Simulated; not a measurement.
# ZnS (F-43m): Zn_S, q = −1

One charge state (−1) of a antisite in ZnS (F-43m), run in a cell of 54 host atoms with 1 S taken out and 1 Zn put in.

Method: plane-wave PAW DFT, r2SCAN; relaxation and single points of a defect supercell at fixed charge in a uniform background.

## (1) Set-up

The cell holds 54 atoms: 28 Zn and 26 S. Cell: a = 11.435 Å, b = 11.435 Å, c = 11.435 Å, α = 60.0°, β = 60.0°, γ = 60.0°. It derives from ZnS (space group F-43m). Nearest the centre at fractional (0.250, 0.583, 0.583): Zn10 at 0.00 Å, Zn35 at 2.33 Å, Zn17 at 2.33 Å, Zn29 at 2.33 Å, Zn33 at 2.33 Å, S16 at 3.81 Å, S12 at 3.81 Å, S52 at 3.81 Å. The cell carries charge −1.

Known beforehand: the electronic dielectric constant, 6.09, and the static one, 9.21, computed on the host (DFPT, PBEsol, on the r2SCAN cell), and a cell off the functional's own equilibrium shifts the ionic part.

The cell's shortest repeat is 11.4 Å.

The run is spin-polarised, with the moment locked to 1 μB.

## (2) Relaxation, r2SCAN

Each atom starts 0.05 Å or so off its site in a random direction: a symmetric start keeps its symmetry, and would miss off-centre moves and Jahn–Teller distortions. Forces are taken at one point at (¼, ¼, ¼). The cell holds 1 electron more than the neutral one, with a uniform background that keeps it neutral on the whole. The electron count is odd, so at least one spin is unpaired; this run locks the moment at 1 μB.

qm1_M1.relax/input.yaml reads:

```yaml
crystal:
  lattice:
    - [0.0, 8.08548368, 8.08548368]
    - [8.08548368, 0.0, 8.08548368]
    - [8.08548368, 8.08548368, 0.0]
  atoms:
    - { symbol: Zn, position: [0.0, 0.0, 0.0] }
    - { symbol: S, position: [0.25, 0.25, 0.25] }
    - { symbol: Zn, position: [0.0, 0.0, 0.33333333] }
    - { symbol: S, position: [0.25, 0.25, 0.58333333] }
    - { symbol: Zn, position: [0.0, 0.0, 0.66666667] }
    - { symbol: S, position: [0.25, 0.25, 0.91666667] }
    - { symbol: Zn, position: [0.0, 0.33333333, 0.0] }
    - { symbol: S, position: [0.25, 0.58333333, 0.25] }
    - { symbol: Zn, position: [0.0, 0.33333333, 0.33333333] }
    - { symbol: Zn, position: [0.25, 0.58333333, 0.58333333] }
    - { symbol: Zn, position: [0.0, 0.33333333, 0.66666667] }
    - { symbol: S, position: [0.25, 0.58333333, 0.91666667] }
    - { symbol: Zn, position: [0.0, 0.66666667, 0.0] }
    - { symbol: S, position: [0.25, 0.91666667, 0.25] }
    - { symbol: Zn, position: [0.0, 0.66666667, 0.33333333] }
    - { symbol: S, position: [0.25, 0.91666667, 0.58333333] }
    - { symbol: Zn, position: [0.0, 0.66666667, 0.66666667] }
    - { symbol: S, position: [0.25, 0.91666667, 0.91666667] }
    - { symbol: Zn, position: [0.33333333, 0.0, 0.0] }
    - { symbol: S, position: [0.58333333, 0.25, 0.25] }
    - { symbol: Zn, position: [0.33333333, 0.0, 0.33333333] }
    - { symbol: S, position: [0.58333333, 0.25, 0.58333333] }
    - { symbol: Zn, position: [0.33333333, 0.0, 0.66666667] }
    - { symbol: S, position: [0.58333333, 0.25, 0.91666667] }
    - { symbol: Zn, position: [0.33333333, 0.33333333, 0.0] }
    - { symbol: S, position: [0.58333333, 0.58333333, 0.25] }
    - { symbol: Zn, position: [0.33333333, 0.33333333, 0.33333333] }
    - { symbol: S, position: [0.58333333, 0.58333333, 0.58333333] }
    - { symbol: Zn, position: [0.33333333, 0.33333333, 0.66666667] }
    - { symbol: S, position: [0.58333333, 0.58333333, 0.91666667] }
    - { symbol: Zn, position: [0.33333333, 0.66666667, 0.0] }
    - { symbol: S, position: [0.58333333, 0.91666667, 0.25] }
    - { symbol: Zn, position: [0.33333333, 0.66666667, 0.33333333] }
    - { symbol: S, position: [0.58333333, 0.91666667, 0.58333333] }
    - { symbol: Zn, position: [0.33333333, 0.66666667, 0.66666667] }
    - { symbol: S, position: [0.58333333, 0.91666667, 0.91666667] }
    - { symbol: Zn, position: [0.66666667, 0.0, 0.0] }
    - { symbol: S, position: [0.91666667, 0.25, 0.25] }
    - { symbol: Zn, position: [0.66666667, 0.0, 0.33333333] }
    - { symbol: S, position: [0.91666667, 0.25, 0.58333333] }
    - { symbol: Zn, position: [0.66666667, 0.0, 0.66666667] }
    - { symbol: S, position: [0.91666667, 0.25, 0.91666667] }
    - { symbol: Zn, position: [0.66666667, 0.33333333, 0.0] }
    - { symbol: S, position: [0.91666667, 0.58333333, 0.25] }
    - { symbol: Zn, position: [0.66666667, 0.33333333, 0.33333333] }
    - { symbol: S, position: [0.91666667, 0.58333333, 0.58333333] }
    - { symbol: Zn, position: [0.66666667, 0.33333333, 0.66666667] }
    - { symbol: S, position: [0.91666667, 0.58333333, 0.91666667] }
    - { symbol: Zn, position: [0.66666667, 0.66666667, 0.0] }
    - { symbol: S, position: [0.91666667, 0.91666667, 0.25] }
    - { symbol: Zn, position: [0.66666667, 0.66666667, 0.33333333] }
    - { symbol: S, position: [0.91666667, 0.91666667, 0.58333333] }
    - { symbol: Zn, position: [0.66666667, 0.66666667, 0.66666667] }
    - { symbol: S, position: [0.91666667, 0.91666667, 0.91666667] }
  host:
    repeats: [3, 3, 3]
    atoms:
      - { symbol: Zn, position: [0.0, 0.0, 0.0] }
      - { symbol: S, position: [0.75, 0.75, 0.75] }
total_charge: -1
basis:
  ecutwfc: 500
  xc_grid: 2
hamiltonian:
  xc: r2scan
  pseudopotentials: { kind: paw, paw: { folder: soft_1 } }
kpoints:
  mp_grid: { grid: [1, 1, 1], shift: [0.25, 0.25, 0.25] }
magnetization:
  spin_polarized: true
  initial_magnetization: 1
  spin_locking: { lock_magnetization: hard }
scf:
  occupations: { method: fixed }
  max_iter: 80
output:
  forces: true
  charged_corrections:
    epsilon: 6.09
    static_epsilon: 9.21
    defect_position: [0.25, 0.583333, 0.583333]
relax:
  f_tol: 0.02
  max_steps: 80
  random_displacement: { amplitude: 0.05, seed: 5134 }
checkpoint:
  write: "../qm1_M1.relax.run"
  compress: false
  write_wavefunctions: true
  write_every: 100000
```

Run with:

```
dft run input.yaml --threads 4 --pin off --max-ram 15073MiB --backend cpu --events-out ev --progress --plain --runs-dir out
```

Numbers of over 12 decimals in the logs are rounded to 6 here.

The program printed:

```text
[... repeated set-up lines and file paths are left out, and long positions are rounded to six places ...]
Warning: This run holds its total moment fixed (magnetization.spin_locking.lock_magnetization: hard) and mixes its density by anderson or broyden (scf.mixing.algorithm, typed or taken by auto). [...]
Engine: dft, aarch64-unknown-linux-gnu
Pseudopotentials: kind: paw
Pseudopotential: Zn, paw, valence charge 12, recommended cutoff 500 eV (meta_gga), soft_1/Zn.paw
Pseudopotential: S, paw, valence charge 6, recommended cutoff 500 eV (meta_gga), soft_1/S.paw
Functional definition: r2SCAN
  parameter k0 = 0.174
  parameter k1 = 0.065
  parameter a1 = 4.9479
  exchange = r2scan_x(k0 = k0, k1 = k1, a1 = a1)
  correlation = r2scan_c
Crystal: 54 atoms, lattice volume = 1057.178 Å³
Basis set: ecut = 500 eV, 26813 PW (Γ), exchange–correlation on 180×180×180 points (8 copies of the dense FFT grid, shifted against one another)
Bands: 301, of which v1, the nominal top of the filled ones, is band 247 counted from 1 (246 counted from 0)
Symmetry: 1 space group operations
k-points: 1
Non-local potential: Zn, projectors of the file, l = 0: 2, l = 1: 2, l = 2: 3, l = 3: 1
Non-local potential: S, projectors of the file, l = 0: 2, l = 1: 2, l = 2: 1
PAW form: soft (Blöchl's): semilocal exchange-correlation on the pseudo side does not see the compensation charge
PAW frozen core: Zn, regenerated for the run's functional (the file was generated under x = pbe(κ = 0.804, μ = 0.219515), c = pbe(β = 0.066725))
PAW frozen core: S, regenerated for the run's functional (the file was generated under x = pbe(κ = 0.804, μ = 0.219515), c = pbe(β = 0.066725))
PAW one-centre angular grid: Zn, 590 points (default); XC on 160 Gauss nodes
PAW one-centre angular grid: S, 302 points (default); XC on 160 Gauss nodes
Initial density: superposition of atomic densities (chi_scale 0.1, normalization cell, long waves kept (reshape's long-wave potential 0.30 eV rms))
Starting moments: Σ|m| = 1 μB on 54 of 54 sites
Initial wavefunctions: pseudopotential atomic-orbital guess
Functional: x = r2scan, c = r2scan; τ floored in thin density (d = 2e-4 eV/Å³)
SCF iter   1: F=—  HF=-116708.555303 eV  |F-HF|=—  |Δ(HF+E_count)|=         —  Δρ=2.31e-2 (↑2.22e-2 ↓2.31e-2)  dr2=2.21e1  dr2_τ=1.06e-1  dr2_m=5.41e-2  M=1.000 μB ∫|m|=1.047 μB  β_m=1.20  ethr=3.10e-3  ⟨swp⟩=5.0  Hψ=2202  notcnv=0  defer=104
preconditioner: auto → Resta (q_TF=auto, 2.403 Å⁻¹)  ε∞=5.6  [insulator: Δε(μ)=0.063 eV  Ē_g=11.760 eV  n_scr=258 (ndim 8)  ℏωp=25.4 eV  f_vac=0.000  ε∞_Penn≈5.6]
spin=Collinear: Resta preconditioning applied to the charge; magnetization (m = ρ↑ − ρ↓) channel mixes plain (no charge-response kernel on spin).
SCF iter   2: F=—  HF=-116707.291295 eV  |F-HF|=—  |Δ(HF+E_count)|=    1.26e0  Δρ=1.44e-2 (↑1.44e-2 ↓1.41e-2)  dr2=1.05e1  dr2_τ=1.11e-2  dr2_m=4.45e-3  M=1.000 μB ∫|m|=1.238 μB  β_m=1.20  ethr=3.10e-3  ⟨swp⟩=3.0  Hψ=889  notcnv=0  defer=105  κ⁻¹=1.0e0(r=1)
SCF iter   3: F=—  HF=-116706.363579 eV  |F-HF|=—  |Δ(HF+E_count)|=   9.28e-1  Δρ=5.26e-3 (↑4.94e-3 ↓5.26e-3)  dr2=1.32e0  dr2_τ=3.15e-3  dr2_m=2.09e-2  M=1.000 μB ∫|m|=1.502 μB  β_m=1.20  ethr=2.12e-3  ⟨swp⟩=4.0  Hψ=853  notcnv=0  defer=105  κ⁻¹=4.0e-2(r=2)
SCF iter   4: F=—  HF=-116706.486970 eV  |F-HF|=—  |Δ(HF+E_count)|=   1.23e-1  Δρ=3.44e-3 (↑3.44e-3 ↓2.85e-3)  dr2=6.77e-1  dr2_τ=1.34e-3  dr2_m=1.40e-2  M=1.000 μB ∫|m|=2.087 μB  β_m=1.20  ethr=2.68e-4  ⟨swp⟩=4.0  Hψ=869  notcnv=0  defer=105  κ⁻¹=2.4e-2(r=3)
SCF iter   5: F=—  HF=-116706.520497 eV  |F-HF|=—  |Δ(HF+E_count)|=   3.35e-2  Δρ=2.85e-3 (↑2.85e-3 ↓2.45e-3)  dr2=5.12e-1  dr2_τ=6.81e-4  dr2_m=4.73e-3  M=1.000 μB ∫|m|=2.153 μB  β_m=1.20  ethr=1.37e-4  ⟨swp⟩=3.0  Hψ=511  notcnv=0  defer=105  κ⁻¹=1.2e-3(r=4)
SCF iter   6: F=—  HF=-116706.506885 eV  |F-HF|=—  |Δ(HF+E_count)|=   1.36e-2  Δρ=1.03e-3 (↑9.34e-4 ↓1.03e-3)  dr2=3.57e-2  dr2_τ=2.90e-4  dr2_m=4.23e-3  M=1.000 μB ∫|m|=2.288 μB  β_m=1.20  ethr=1.04e-4  ⟨swp⟩=4.0  Hψ=868  notcnv=0  defer=105  κ⁻¹=2.1e-4(r=5)
SCF iter   7: F=—  HF=-116706.532704 eV  |F-HF|=—  |Δ(HF+E_count)|=   2.58e-2  Δρ=6.80e-4 (↑6.44e-4 ↓6.80e-4)  dr2=2.33e-2  dr2_τ=5.28e-5  dr2_m=3.56e-4  M=1.000 μB ∫|m|=2.182 μB  β_m=1.20  ethr=7.24e-6  ⟨swp⟩=4.0  Hψ=948  notcnv=0  defer=105  κ⁻¹=1.9e-4(r=6)
SCF iter   8: F=—  HF=-116706.535698 eV  |F-HF|=—  |Δ(HF+E_count)|=   2.99e-3  Δρ=4.14e-4 (↑4.14e-4 ↓3.25e-4)  dr2=9.23e-3  dr2_τ=1.86e-5  dr2_m=1.49e-4  M=1.000 μB ∫|m|=2.174 μB  β_m=1.20  ethr=4.72e-6  ⟨swp⟩=3.0  Hψ=723  notcnv=0  defer=105  κ⁻¹=1.8e-4(r=7)
SCF iter   9: F=—  HF=-116706.539234 eV  |F-HF|=—  |Δ(HF+E_count)|=   3.54e-3  Δρ=2.23e-4 (↑1.99e-4 ↓2.23e-4)  dr2=2.97e-3  dr2_τ=6.11e-6  dr2_m=4.90e-5  M=1.000 μB ∫|m|=2.186 μB  β_m=1.20  ethr=1.87e-6  ⟨swp⟩=3.5  Hψ=904  notcnv=0  defer=105  κ⁻¹=4.8e-5(r=8)
SCF iter  10: F=—  HF=-116706.540081 eV  |F-HF|=—  |Δ(HF+E_count)|=   8.46e-4  Δρ=1.78e-4 (↑1.49e-4 ↓1.78e-4)  dr2=1.87e-3  dr2_τ=2.97e-6  dr2_m=3.92e-5  M=1.000 μB ∫|m|=2.181 μB  β_m=1.20  ethr=6.02e-7  ⟨swp⟩=3.0  Hψ=841  notcnv=0  defer=105  κ⁻¹=2.9e-5(r=8)
SCF iter  11: F=—  HF=-116706.541129 eV  |F-HF|=—  |Δ(HF+E_count)|=   1.05e-3  Δρ=9.01e-5 (↑9.01e-5 ↓8.65e-5)  dr2=6.29e-4  dr2_τ=1.08e-6  dr2_m=9.45e-6  M=1.000 μB ∫|m|=2.190 μB  β_m=1.20  ethr=3.79e-7  ⟨swp⟩=4.0  Hψ=1087  notcnv=0  defer=105  κ⁻¹=5.0e-5(r=8)
SCF iter  12: F=—  HF=-116706.541323 eV  |F-HF|=—  |Δ(HF+E_count)|=   1.94e-4  Δρ=6.69e-5 (↑6.69e-5 ↓6.25e-5)  dr2=3.08e-4  dr2_τ=5.26e-7  dr2_m=4.45e-6  M=1.000 μB ∫|m|=2.191 μB  β_m=1.20  ethr=1.28e-7  ⟨swp⟩=3.0  Hψ=862  notcnv=0  defer=105  κ⁻¹=8.2e-5(r=8)
SCF iter  13: F=—  HF=-116706.541441 eV  |F-HF|=—  |Δ(HF+E_count)|=   1.17e-4  Δρ=4.01e-5 (↑4.01e-5 ↓3.26e-5)  dr2=6.32e-5  dr2_τ=1.84e-7  dr2_m=2.02e-6  M=1.000 μB ∫|m|=2.192 μB  β_m=1.20  ethr=6.25e-8  ⟨swp⟩=3.5  Hψ=1003  notcnv=0  defer=105  κ⁻¹=3.0e-5(r=8)
SCF iter  14: F=—  HF=-116706.541467 eV  |F-HF|=—  |Δ(HF+E_count)|=   2.60e-5  Δρ=2.81e-5 (↑2.68e-5 ↓2.81e-5)  dr2=2.86e-5  dr2_τ=8.31e-8  dr2_m=3.56e-7  M=1.000 μB ∫|m|=2.193 μB  β_m=1.20  ethr=1.28e-8  ⟨swp⟩=3.0  Hψ=1056  notcnv=0  defer=105  κ⁻¹=5.0e-4(r=8)
SCF iter  15: F=—  HF=-116706.541470 eV  |F-HF|=—  |Δ(HF+E_count)|=   2.83e-6  Δρ=1.87e-5 (↑1.87e-5 ↓1.83e-5)  dr2=1.62e-5  dr2_τ=4.21e-8  dr2_m=1.86e-7  M=1.000 μB ∫|m|=2.193 μB  β_m=1.20  ethr=5.80e-9  ⟨swp⟩=2.0  Hψ=699  notcnv=0  defer=105  κ⁻¹=1.2e-4(r=8)
[...]
SCF iter   5: F=—  HF=-116707.631600 eV  |F-HF|=—  |Δ(HF+E_count)|=   6.70e-4  Δρ=2.70e-5 (↑2.70e-5 ↓2.62e-5)  dr2=3.85e-5  dr2_τ=6.04e-8  dr2_m=2.64e-7  M=1.000 μB ∫|m|=1.138 μB  β_m=1.20  ethr=1.72e-8  ⟨swp⟩=2.0  Hψ=678  notcnv=0  defer=101  κ⁻¹=8.7e-4(r=4)
SCF iter   6: F=—  HF=-116707.631607 eV  |F-HF|=—  |Δ(HF+E_count)|=   6.99e-6  Δρ=9.60e-6 (↑9.45e-6 ↓9.60e-6)  dr2=5.01e-6  dr2_τ=1.75e-8  dr2_m=1.09e-7  M=1.000 μB ∫|m|=1.138 μB  β_m=1.20  ethr=7.80e-9  ⟨swp⟩=2.0  Hψ=945  notcnv=0  defer=101  κ⁻¹=2.8e-4(r=5)
SCF iter   7: F=—  HF=-116707.631607 eV  |F-HF|=—  |Δ(HF+E_count)|=   8.68e-7  Δρ=5.52e-6 (↑5.37e-6 ↓5.52e-6)  dr2=1.07e-6  dr2_τ=4.98e-9  dr2_m=1.63e-8  M=1.000 μB ∫|m|=1.138 μB  β_m=1.20  ethr=1.02e-9  ⟨swp⟩=2.0  Hψ=979  notcnv=0  defer=101  κ⁻¹=3.7e-5(r=6)
SCF iter   8: F=—  HF=-116707.631608 eV  |F-HF|=—  |Δ(HF+E_count)|=   5.94e-7  Δρ=3.52e-6 (↑3.52e-6 ↓3.49e-6)  dr2=4.68e-7  dr2_τ=1.73e-9  dr2_m=1.32e-9  M=1.000 μB ∫|m|=1.138 μB  β_m=1.20  ethr=2.18e-10  ⟨swp⟩=2.5  Hψ=944  notcnv=0  defer=101  κ⁻¹=1.2e-5(r=7)
SCF iter   9: F=—  HF=-116707.631608 eV  |F-HF|=—  |Δ(HF+E_count)|=   3.29e-7  Δρ=1.77e-6 (↑1.75e-6 ↓1.77e-6)  dr2=9.48e-8  dr2_τ=4.54e-10  dr2_m=2.56e-9  M=1.000 μB ∫|m|=1.138 μB  β_m=1.20  ethr=2.03e-11  ⟨swp⟩=3.0  Hψ=2573  notcnv=0  κ⁻¹=2.1e-6(r=8)
SCF iter  10: F=-116707.631608 eV  HF=-116707.631608 eV  |F-HF|=4.10e-9  |Δ(HF+E_count)|=   6.76e-8  Δρ=9.24e-7 (↑8.80e-7 ↓9.24e-7)  dr2=3.34e-8  dr2_τ=6.99e-11  dr2_m=1.89e-10  M=1.000 μB ∫|m|=1.138 μB  ethr=1.92e-11  ⟨swp⟩=4.0  Hψ=1763  notcnv=0
SCF 16 converged in 10 iterations: F = -116707.631608 eV  dr2 = 3.34e-8
relax step  16: F+E_penalty+E_count = -116707.63160847 eV  Δ(F+E_penalty+E_count) = -7.524e-4 eV  max|allowed force component| = 1.095e-2 eV/Å  Δτ_max = 0.0300 Å  (10 SCF iters, accepted)
NSCF: frozen V_eff on 1 k-points
the band table was solved once a step of the walk had ended and its energy, with any forces and stress, was formed, with the checks that follow a solve (2618 applications of the Hamiltonian). They found nothing against the state; [...]
iter 1 solved again at ethr=6.78e-12 eV; its pass at ethr=3.10e-3 eV (dr2=3.34e-8 eV) is discarded
SCF iter   1: F=—  HF=-116707.631608 eV  |F-HF|=—  |Δ(HF+E_count)|=         —  Δρ=9.23e-7 (↑8.79e-7 ↓9.23e-7)  dr2=3.34e-8  dr2_τ=6.93e-11  dr2_m=1.89e-10  M=1.000 μB ∫|m|=1.138 μB  β_m=1.20  ethr=6.78e-12  ⟨swp⟩=1.0  Hψ=1678  notcnv=0
SCF iter   2: F=-116707.631608 eV  HF=-116707.631608 eV  |F-HF|=3.06e-10  |Δ(HF+E_count)|=   1.69e-9  Δρ=6.79e-7 (↑6.79e-7 ↓6.72e-7)  dr2=2.07e-8  dr2_τ=3.53e-11  dr2_m=1.08e-11  M=1.000 μB ∫|m|=1.138 μB  ethr=6.77e-12  ⟨swp⟩=3.0  Hψ=1106  notcnv=0
SCF 17 converged in 2 iterations: F = -116707.631608 eV  dr2 = 2.07e-8
NSCF: frozen V_eff on 1 k-points
the band table was solved once a step of the walk had ended and its energy, with any forces and stress, was formed, with the checks that follow a solve (1822 applications of the Hamiltonian). They found nothing against the state; [...]
SCF converged after 2 iterations
Stability not checked: this state was not tested for a lower state beside it, because the mixer in use, unlike msr1, does not test its closes by its own steps (another_mixer; see scf.mixing.algorithm and scf.lower_state_search)
Magnetization: 1.0000 μB (247.0000 up, 246.0000 down)
Absolute magnetization: 1.1649 μB (∫|ρ↑−ρ↓|, with the PAW one-centre terms)
Spin contamination: 0.0064 ħ² per cell (⟨S²⟩ above its minimum at these occupations)
Per-site moments (μB) at R_I (Å): [(4.145542206434317e-6, 0.959809), (0.000166186, 0.948880), (2.8223536626743805e-5, 0.961246), [... 51 left out ...]
Free energy (F): -116707.631608 eV
Harris-Foulkes:  -116707.631608 eV  (|F-HF|=3.06e-10)
Internal energy: -116707.631608 eV  (E = F + TS)
E sigma→0 (E₀):  -116707.631608 eV
Fermi energy:    7.623747 (↑ 7.623747, ↓ 7.176960) eV
--- Per-component energies (eV) ---
  E_band       = -17.205576
  E_kinetic    = 6867.096624
  E_local      = -63594.167816  (includes V_loc(G=0)·N_el)
  E_nonlocal   = 24027.358384
  E_hartree    = 24371.748866
  E_xc         = -4153.588656
  E_vxc        = -3771.790532  (∫ρ·V_xc dr)
  E_paw        = -69695.817210  (= ΣΔE_a)
  E_vpaw       = -12473.261859  (= ΣTr[D̂ρ^β])
  E_aug_tail   = 0.002003  (compensation charges beyond the density's cutoff)
  E_vtau       = 184.060786  (kinetic-family band-sum trace: ∫τ·v_τ [+ j·A + Jᵃ·Aᵃ] dr)
  E_ewald      = -34522.296596
  E_core_change = -7.967207  (= ΣΔE_core)
  E_smearing   = -0.000000  (= −TS)
  E_closure    = -0.000000  (closes the sum)
  E_deformation_potential = -11.918863  (in the stress; not in F)
  Σ components = -116707.631608   (vs F -116707.631608, Δ=0.00e0)
--- Forces (eV/Å), atoms counted from 1 ---
  atom   1  Zn    -0.00019921    -0.00117475     0.00075212
  atom   2  S      0.00239131    -0.00069557     0.00092028
  [... 7 atoms left out ...]
  atom  10  Zn     0.01041005    -0.00055432    -0.00038103
  [... 1 atom left out ...]
  atom  12  S      0.00040145     0.00061805    -0.00176119
  [... 3 atoms left out ...]
  atom  16  S     -0.00172516     0.00290126    -0.00013453
  atom  17  Zn    -0.00825891     0.01013585     0.00189969
  [... 10 atoms left out ...]
  atom  28  S     -0.00117942    -0.00037191     0.00118792
  atom  29  Zn     0.00401448    -0.00351495     0.00316928
  [... 3 atoms left out ...]
  atom  33  Zn    -0.00028618     0.00177123     0.00291471
  [... 1 atom left out ...]
  atom  35  Zn    -0.00293744    -0.01093944    -0.00469067
  [... 12 atoms left out ...]
  atom  48  S     -0.00232486    -0.00202960     0.00244181
  [... 3 atoms left out ...]
  atom  52  S      0.00202371    -0.00053664     0.00324903
  [... 2 atoms left out ...]
  max |Σ_I F_I| component: 5.51e-4 eV/Å
--- Charged-cell corrections in eV (Makov–Payne, q = -1.000 e, ε = 9.210) ---
  F (periodic)     = -116707.631608  (uncorrected; the corrections below are reported, never added to it)
  E_corr1          = +0.221642  (monopole, q²α_M/2εL)
  F Makov-Payne    = -116707.409966  (F + E_corr1; no measured alignment; for a localised charge, not one spread in a band: unchecked)
  no potential alignment in this run, which stands beside a crystal: run the host's input off dft write-host-input, and read the two finished runs by dft place-levels (neither reads a slab, a wire or a sheet, whose cell leaves a vacuum)
--- Band table (eV) ---
  k-point 0 ↑: bands = ["-8.0753", "-7.6955", "-7.5100", "-7.5003", [... 293 left out ...] "12.8345", "12.8623", "12.8944", "12.9711"]
  k-point 0 ↓: bands = ["-8.0659", "-7.6851", "-7.4999", "-7.4929", [... 293 left out ...] "12.8542", "12.8729", "12.9158", "12.9855"]
--- Relaxed structure (16 steps of the walk, 14 accepted, 0 SCFs on fresh bases) ---
  F+E_penalty+E_count = -116707.63160847 eV   max|allowed force component| = 1.095e-2 eV/Å
  atoms:
    - { symbol: Zn, position: [-0.001862, 0.000282, 0.002180] }
    - { symbol: S, position: [0.250503, 0.239606, 0.245503] }
    [... 7 atoms left out ...]
    - { symbol: Zn, position: [0.236205, 0.603898, 0.595101] }
    [... 1 atom left out ...]
    - { symbol: S, position: [0.247244, 0.582294, 0.927468] }
    [... 3 atoms left out ...]
    - { symbol: S, position: [0.246080, 0.926753, 0.588312] }
    - { symbol: Zn, position: [-0.013838, 0.675947, 0.677796] }
    [... 10 atoms left out ...]
    - { symbol: S, position: [0.581108, 0.587855, 0.588016] }
    - { symbol: Zn, position: [0.359514, 0.373433, 0.566878] }
    [... 3 atoms left out ...]
    - { symbol: Zn, position: [0.352089, 0.606444, 0.350300] }
    [... 1 atom left out ...]
    - { symbol: Zn, position: [0.325534, 0.676415, 0.678469] }
    [... 12 atoms left out ...]
    - { symbol: S, position: [0.910178, 0.581736, 0.927155] }
    [... 3 atoms left out ...]
    - { symbol: S, position: [0.906072, 0.926554, 0.587538] }
    [... 2 atoms left out ...]
```

Elapsed: 16 min, on 4 threads of Arm Neoverse V2, shared host; peak memory 4.9 GiB.

The steps of the relaxation:

```tsv
step	energy less that of the first step (eV)	largest force component (eV/Å)
1	0.0000	0.7303
2	-0.5001	0.3747
3	-0.5611	1.1305
4	-0.7153	0.3535
5	-0.7980	0.2298
6	-0.8159	0.5654
7	-0.8845	0.3738
8	-0.9984	0.3039
9	-1.0569	0.1840
10	-1.0786	0.1116
11	-1.0778	0.1400
12	-1.0865	0.0343
13	-1.0878	0.0461
14	-1.0894	0.0237
15	-1.0860	0.1368
16	-1.0901	0.0110
```

Relaxation steps 11, 15 were tried and not accepted.

The atoms that moved most (Å, from the sites as typed, ahead of the random displacement, the mean shift of all atoms taken out):

```tsv
atom	dx	dy	dz	length
Zn29	-0.486	-0.595	0.544	0.941
Zn33	-0.353	0.289	-0.328	0.562
S14	-0.112	0.175	-0.184	0.277
Zn10	0.258	-0.016	0.062	0.266
Zn35	0.171	0.033	0.024	0.176
Zn27	-0.120	-0.085	-0.083	0.168
S6	-0.103	-0.097	0.087	0.166
Zn17	0.162	-0.022	-0.029	0.166
```

The largest force component ends at 0.0110 eV/Å, within the tolerance of 0.02 eV/Å. The energy fell by 1.09 eV, counted from the randomly displaced start.

Neighbours of Zn10 at the end:

```tsv
atom	distance (Å)
Zn35	2.291
Zn17	2.338
Zn29	2.391
Zn33	2.417
S14	3.522
S16	3.711
S52	3.735
S12	3.746
S6	3.755
S48	3.769
```

(Continued in part 2 of 2.)

[Logs are printed without paths, hosts, clocks, repeated set-up lines and the standing remarks that a program may print on its own settings, such as how far it seeks lower states.]

[Hosts, paths, dates, database ids (printed as entryN), source tags and the programs' standing remarks are cut or masked in the printed files.]

[A defect's name tells the site on which it was built; relaxed atoms can leave that site.]

[For some hosts the program warned that the k-mesh of the response run may be too coarse for force constants and the static dielectric constant; such warnings are not shown here.]
